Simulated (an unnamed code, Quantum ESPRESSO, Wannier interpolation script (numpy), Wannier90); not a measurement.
# YTe: spin Hall conductivity from Wannier functions

Aim: the intrinsic spin Hall conductivity of YTe and its change with filling.

Main program and level: unnamed code; PBE, plane waves, spinors with spin–orbit coupling; Wannier interpolation.

This is a report of a sequence of runs, with most program output left out.

The database entry behind the starting cell differs from later determinations by our own check (0.1 to 0.3 % short, probably kX units), so it need not match the best structure at ambient conditions.

## Step 1: The starting structure

Symmetry: Fm-3m, No. 225, cubic system. The conventional cell has a = 6.080 Å, b = 6.080 Å, c = 6.080 Å, α = 90.00°, β = 90.00°, γ = 90.00°. Nearest to Y lie 6 Te at 3.04 Å. Nearest to Te lie 6 Y at 3.04 Å. Farther neighbours and most contacts between anions are not listed.

The cell is taken from the Crystallography Open Database. 

## Step 2: Self-consistent run

Without spin–orbit coupling the spin Hall conductivity of a non-magnetic crystal vanishes, so the run uses two-component states. It also sets the energy scale for the windows of the Wannier step. A path through the zone is solved too, as a test for the model.

The input, input.yaml:

```yaml
crystal:
  lattice:
    - [0.0, 3.04, 3.04]
    - [3.04, 0.0, 3.04]
    - [3.04, 3.04, 0.0]
  atoms:
    - { symbol: "Y", position: [0.5, 0.5, 0.5] }
    - { symbol: Te, position: [0.0, 0.0, 0.0] }
kpoints:
  mp_grid: { grid: [6, 6, 6] }
  band_path:
    path:
      - [0.0, 0.0, 0.0]
      - [0.5, 0.0, 0.5]
      - [0.625, 0.25, 0.625]
      - [0.375, 0.375, 0.75]
      - [0.0, 0.0, 0.0]
      - [0.5, 0.5, 0.5]
    npoints: 15
scf:
  occupations: { method: fermi_dirac, width: 0.05 }
  n_extra_bands: 13
  max_iter: 120
  mixing: { algorithm: msr1, beta: 0.5, ndim: 16 }
hamiltonian:
  xc: pbe
  pseudopotentials: { kind: nc_fr }
magnetization:
  noncollinear: true
  spin_orbit: true
basis:
  ecutwfc: 870.0
output:
  write_bands: true
  eigenvalues: true
checkpoint:
  write: ck
```

Run with:

```sh
dft run input.yaml --threads 2 --pin off --max-ram 6144MiB --backend cpu --events-out ev --progress --plain --runs-dir out
```

Run time: 26 s. Hardware: 2 threads of Arm Neoverse V2, shared host; peak memory 0.7 GiB; 52 s of CPU time.

Read from the output:

```
Fermi energy : 12.78 eV
```

The run, held to time reversal, converged; its Fermi energy lies at 12.78 eV on this program's zero.

The cutoff lies under the one recommended for these potentials, to save time; total energies need not be converged at it.

## Step 3: Overlaps and projections

Hall sums need up to millions of k-points, far too many to solve directly. Wannier functions carry the Hamiltonian from a coarse mesh to any point. States in the frozen window are kept exactly on the mesh, and the wide outer window gives the s and p orbitals states to project on.

Trial orbitals: Y 5s, Y 4d, Te 5s and Te 5p (20 spinor functions). The windows are counted from the Fermi energy of the run before: outer to 10.7 eV above it, frozen to 1.2 eV.

input.yaml, the sections that differ from step 2:

```yaml
kpoints:
  mp_grid: { grid: [6, 6, 6] }
checkpoint:
  read: ck
  post_process_only: true
output:
  wannier:
    kmesh: [4, 4, 4]
    projections:
      - { species: "Y", l: s, shell: 5 }
      - { species: "Y", l: d, shell: 4 }
      - { species: Te, l: s, shell: 5 }
      - { species: Te, l: p, shell: 5 }
    seedname: w
    disentanglement: { window: [-0.69, 23.45], frozen_window: [-0.69, 13.95] }
# crystal, scf, hamiltonian, magnetization, basis: as in step 2
```

It took 27 s on 2 threads; peak memory 0.64 GiB.

The run warns that some states missed the solver's threshold; the test on the path below shows whether that reached the model.

The run wrote the overlaps, projections and energies for the next step.

## Step 4: Berry-phase sums

Now the model is summed over the zone. Several meshes show the convergence; the finer ones use the symmetry of the state to skip equivalent points.

A script picks the subspace from the projections, lowers the spread by a short descent, and takes spin and orbital operators from the orthonormalised projections. Pairs of states closer than 0.02 eV are damped in the spin and orbital sums (the key broadening serves the optics alone). Meshes are rounded to multiples of the Wannier mesh, and the results are averaged over the point group, which imposes its zeros and equalities. The tops of the windows are set anew from the energies on the Wannier mesh. 

The input, berry.in:

```
seed = w
model = projections
fermi_energy = 12.77580
temperature = 300
threads = 2
electrons = 9
meshes = 28 28 28  60 60 60  88 88 88
reduce_mesh = true
outer_window = -0.69 23.36
frozen_window = -0.69 14.20
subspace_iterations = 15
spread_steps = 150
start = atomic
broadening = 0.2
bands_file = bands.tsv
path = 0 0 0  0.5 0 0.5  0.625 0.25 0.625  0.375 0.375 0.75  0 0 0  0.5 0.5 0.5
check_window = 1.43
```

Run with:

```sh
python berry.py berry.in
```

Run time: 21 s. Hardware: 2 threads; peak memory 0.16 GiB; 38 s of CPU time.

The model misses the run's bands near the Fermi energy by more than 50 meV r.m.s. or 400 meV, so its sums are not taken as properties.

Numbers from this step:

| Item | Value |
| --- | --- |
| least singular value of the projections | 1.51e-8 |
| miss along the path near the Fermi energy, r.m.s. | 0.08095 eV |
| miss along the path near the Fermi energy, largest | 0.5577 eV |

## Step 5: A changed input

One choice of the model is changed to see whether the results hang on it: a narrow outer window.

Edit berry.in of step 4 so:

```diff
@@ -6,5 +6,4 @@
 electrons = 9
-meshes = 28 28 28  60 60 60  88 88 88
+meshes = 28 28 28  60 60 60
 reduce_mesh = true
-outer_window = -0.69 23.36
 frozen_window = -0.69 14.20
@@ -14,2 +13,3 @@
 broadening = 0.2
+outer_window = -0.69 19.19
 bands_file = bands.tsv
```

Run with:

```sh
python berry.py berry.in
```

Elapsed: 15 s, on 2 threads; peak memory 0.16 GiB; 24 s of CPU time.

Numbers from this step:

```
gauge-invariant spread                             : 41.98 Å²
miss along the path near the Fermi energy, r.m.s.  : 0.06018 eV
miss along the path near the Fermi energy, largest : 0.2582 eV
total spread                                       : 69.69 Å²
```

The miss along the path goes from 81 to 60 meV r.m.s. That is beyond the limits, so its sums don't count.

## Step 6: Another try

One choice of the model is changed to see whether the results hang on it: a long subspace iteration.

Edit berry.in of step 5 so:

```diff
@@ -8,4 +8,4 @@
 reduce_mesh = true
+outer_window = -0.69 23.36
 frozen_window = -0.69 14.20
-subspace_iterations = 15
 spread_steps = 150
@@ -13,3 +13,3 @@
 broadening = 0.2
-outer_window = -0.69 19.19
+subspace_iterations = 120
 bands_file = bands.tsv
```

Run with:

```sh
python berry.py berry.in
```

Elapsed: 16 s, on 2 threads; peak memory 0.16 GiB.

Read from the output:

| Item | Value |
| --- | --- |
| gauge-invariant spread | 37.76 Å² |
| miss along the path near the Fermi energy, r.m.s. | 0.05590 eV |
| miss along the path near the Fermi energy, largest | 0.2389 eV |
| total spread | 50.22 Å² |

The miss along the path goes from 81 to 56 meV r.m.s. That is beyond the limits, so its sums don't count.

## Step 7: Summary of results

```json
{"Hall conductivities": "none obtained"}
```

What this shows: No Hall value is taken from this chain: the model missed its limits, as told above.

[Logs and program files are shortened in this print: banners, set-up blocks, solver, clock and traceback lines can be left out without a mark of their own.]

[Logs are printed without paths, hosts, clocks, repeated set-up lines and the standing remarks that a program may print on its own settings, such as how far it seeks lower states.]

[Hosts, paths, dates, database ids (printed as entryN), source tags and the programs' standing remarks are cut or masked in the printed files.]

[Where a cell is said to come from a database of computed structures, the database is the Materials Project.]

[Lattice constants of own cells that a recipe calls measured were typed without a cited source.]

[This study's Quantum ESPRESSO runs used version 7.5.]
